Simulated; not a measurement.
# Collinear magnetic orders of GdAl, part 2 of 2

Does GdAl prefer parallel or opposed moments?

Plane-wave spin-polarised DFT; first run at PBEsol with U = 6 eV on Gd f; each input names its own settings.

So far, largest site moment (μB): step 2 (run 1 (ferro +)) 7.12; step 3 (order 2, typed as antiferro q=(0,0,1/2) +−) 7.21.

In doubt: couplings from runs with rigid moments are approximate, which bears on exchange couplings and what follows from them.

## 4. Order 3, typed as antiferro q=(0,1/2,1/2) +−

Level of this step: PBEsol with U = 6 eV on Gd f; plane-wave spin-polarised DFT, collinear, default PAW files, self-consistent single point.

A self-consistent run from these starting moments shows which magnetic state they lead to.

This order needs a doubled cell of 4 atoms.

This run holds the same structure in another cell (b 3.628 → 7.256 Å, c 7.256 → 5.131 Å, α 90.0 → 45.0°).

Input file input.yaml:

```yaml
crystal:
  lattice:
    - [3.62796413, 0.0, 0.0]
    - [0.0, 7.25592826, 0.0]
    - [0.0, 3.62796413, 3.62796413]
  atoms:
    - { symbol: Gd, position: [0.0, 0.0, 0.0], spin: 7.0 }
    - { symbol: Gd, position: [0.0, 0.5, 0.0], spin: -7.0 }
    - { symbol: Al, position: [0.5, 0.0, 0.5] }
    - { symbol: Al, position: [0.5, 0.5, 0.5] }
magnetization:
  spin_polarized: true
kpoints:
  mp_grid: { grid: [12, 6, 12] }
hamiltonian:
  xc: pbesol
  hubbard: { sites: [{ species: Gd, l: f, u_eff: 6.0 }] }
scf:
  occupations: { method: fermi_dirac, width: 0.1 }
  lower_state_search: "off"
checkpoint:
  write: ground.run
  compress: false
  write_wavefunctions: false
  write_every: 100000
```

Command:

```
> dft run input.yaml --threads 2 --pin off --max-ram 5120MiB --backend cpu --events-out ev --progress --plain --runs-dir out
```

Numbers of over 12 decimals in the logs are rounded to 6 here.

Log:

```text
[...]
Crystal: 4 atoms, lattice volume = 95.503 Å³
Basis set: ecut = 420 eV, 1877 PW (Γ)
Bands: 34, of which v1, the nominal top of the filled ones, is band 21 counted from 1 (20 counted from 0)
Symmetry: 16 space group operations
[...]
k-points: 112 of 864
[...]
Starting moments: Σ|m| = 14 μB on 2 of 4 sites
[...]
Per-site moments (μB) at R_I (Å): [(7.160234, 1.296038), (-7.160234, 1.296038), (1.557815373475799e-16, 1.296038), (-2.7135251264181895e-17, 1.296038)]
Free energy (F): -19506.339127 eV
[...]
Internal energy: -19506.286599 eV  (E = F + TS)
E sigma→0 (E₀):  -19506.312863 eV
Entropy (-TS):   -0.052528 eV (-13.132 meV/atom)
Fermi energy:    11.131016 eV
[...]
Occupation matrices written to <dir>
[key lines of the parts left out:]
SCF converged after 12 iterations
Magnetization: 0.0000 μB (21.0000 up, 21.0000 down)
```

Elapsed: 14 s, on 2 threads of Arm Neoverse V2, shared host; peak memory 0.83 GiB; 28 s of CPU time.

Site moment by atom:

| atom | site moment (μB) |
| --- | --- |
| Gd1 | 7.16 |
| Gd2 | -7.16 |
| Al3 | 0.00 |
| Al4 | 0.00 |

The run ends antiferromagnetic, with moments up to 7.16 μB, 3.56 meV an atom below the first run in free energy.

## 5. Order 4, typed as antiferro q=(1/2,1/2,1/2) +−

This order needs a doubled cell of 4 atoms.

This run holds the same structure in another cell (a 3.628 → 7.256 Å, b 7.256 → 5.131 Å, α 45.0 → 60.0°, β 90.0 → 45.0°, γ 90.0 → 45.0°).

input.yaml, the sections that differ from step 4:

```yaml
crystal:
  lattice:
    - [7.25592826, 0.0, 0.0]
    - [3.62796413, 3.62796413, 0.0]
    - [3.62796413, 0.0, 3.62796413]
  atoms:
    - { symbol: Gd, position: [0.0, 0.0, 0.0], spin: 7.0 }
    - { symbol: Gd, position: [0.5, 0.0, 0.0], spin: -7.0 }
    - { symbol: Al, position: [0.75, 0.5, 0.5] }
    - { symbol: Al, position: [0.25, 0.5, 0.5] }
kpoints:
  mp_grid: { grid: [6, 12, 12] }
# magnetization, hamiltonian, scf, checkpoint: as in step 4
```

Log:

```text
[...]
Crystal: 4 atoms, lattice volume = 95.503 Å³
Basis set: ecut = 420 eV, 1893 PW (Γ)
Bands: 34, of which v1, the nominal top of the filled ones, is band 21 counted from 1 (20 counted from 0)
Symmetry: 48 space group operations
[...]
k-points: 44 of 864
[...]
Starting moments: Σ|m| = 14 μB on 2 of 4 sites
[...]
Per-site moments (μB) at R_I (Å): [(7.133102, 1.296038), (-7.133102, 1.296038), (-9.03074007542107e-17, 1.296038), (9.030740075421007e-17, 1.296038)]
Free energy (F): -19506.332159 eV
[...]
Internal energy: -19506.277346 eV  (E = F + TS)
E sigma→0 (E₀):  -19506.304752 eV
Entropy (-TS):   -0.054813 eV (-13.703 meV/atom)
Fermi energy:    11.118128 eV
[...]
Occupation matrices written to <dir>
[key lines of the parts left out:]
SCF converged after 12 iterations
Magnetization: 0.0000 μB (21.0000 up, 21.0000 down)
```

It took 5.7 s on 2 threads; peak memory 0.56 GiB.

The run ends antiferromagnetic, with moments up to 7.13 μB, 1.82 meV an atom below the first run in free energy.

## 6. Ranking

Lowest of the starts tried; no proof of the ground state. Ranking, by row:

| typed order | final state | order kept | energy over the lowest (meV an atom) | energy (meV a magnetic atom) | largest moment (μB) | net moment (μB a cell) | atoms |
| --- | --- | --- | --- | --- | --- | --- | --- |
| antiferro q=(0,0,1/2) +- | antiferromagnetic | yes | 0 | 0 | 7.208 | 0 | 4 |
| antiferro q=(0,1/2,1/2) +- | antiferromagnetic | yes | 8.776 | 17.55 | 7.16 | 0 | 4 |
| antiferro q=(1/2,1/2,1/2) +- | antiferromagnetic | yes | 10.52 | 21.04 | 7.133 | 0 | 4 |
| ferro + | ferromagnetic | yes | 12.34 | 24.67 | 7.119 | 7.183 | 2 |

## 7. Check by the couplings

Couplings from a run on the lowest state (rigid moments), the nearest shells, then any above a tenth of the largest J:

| pair | distance (Å) | mean J (meV) | range within the shell (meV) |
| --- | --- | --- | --- |
| Gd–Gd | 3.63 | 1.76 | 2.5 |
| Gd–Gd | 5.13 | -0.805 | 0.17 |
| Gd–Gd | 6.28 | -0.730 | 0 |
| Gd–Gd | 7.26 | 0.0176 | 0.042 |
| Gd–Gd | 8.11 | -0.114 | 0.050 |
| Gd–Gd | 8.89 | -0.00479 | 0.039 |
| Gd–Gd | 10.26 | -0.157 | 0.015 |

With E = −Σ J e·e over ordered pairs, summed pair by pair out to 10.88 Å, the orders cost (meV a magnetic atom):

| typed order | self-consistent | from the couplings |
| --- | --- | --- |
| antiferro q=(0,0,1/2) +- | 0.0 | 0.0 |
| antiferro q=(0,1/2,1/2) +- | 17.6 | 22.1 |
| antiferro q=(1/2,1/2,1/2) +- | 21.0 | 31.2 |
| ferro + | 24.7 | 28.0 |

## 8. Results

* lowest state found: antiferromagnetic (typed antiferro q=(0,0,1/2) +−)
* largest site moment in that state: 7.21 μB
* net moment a cell in that state: 0 μB
* next state: antiferromagnetic, 17.6 meV a magnetic atom higher

In words: Of the runs that finished, the antiferromagnetic state from the start «antiferro q=(0,0,1/2) +−» lies lowest, with moments up to 7.21 μB, 18 meV a magnetic atom below the next, another antiferromagnetic state. The moments on Gd change by no more than 2 % between the orders, so they keep their size. The couplings rank the orders otherwise than the self-consistent runs; why was not tested.

What this leaves open: Only free energies at a smearing of 0.1 eV are compared; with states at the Fermi level the differences shift at zero width. Only 4 distinct collinear end states were compared; further patterns, canted and longer-period orders are not in the ranking. The cell is a computed entry of a database, at its computed volume; whether it is the phase that this substance takes at low temperature was not checked, so the results belong to this structure alone. The program's own search for lower states was off in the run that this rests on. The 4f shell is half filled, so it carries no orbital moment to first order.

[Logs and program files are shortened in this print: banners, set-up blocks, solver, clock and traceback lines can be left out without a mark of their own.]

[Logs are printed without paths, hosts, clocks, repeated set-up lines and the standing remarks that a program may print on its own settings, such as how far it seeks lower states.]

[Hosts, paths, dates, database ids (printed as entryN), source tags and the programs' standing remarks are cut or masked in the printed files.]

[Where a cell is said to come from a database of computed structures, the database is the Materials Project.]
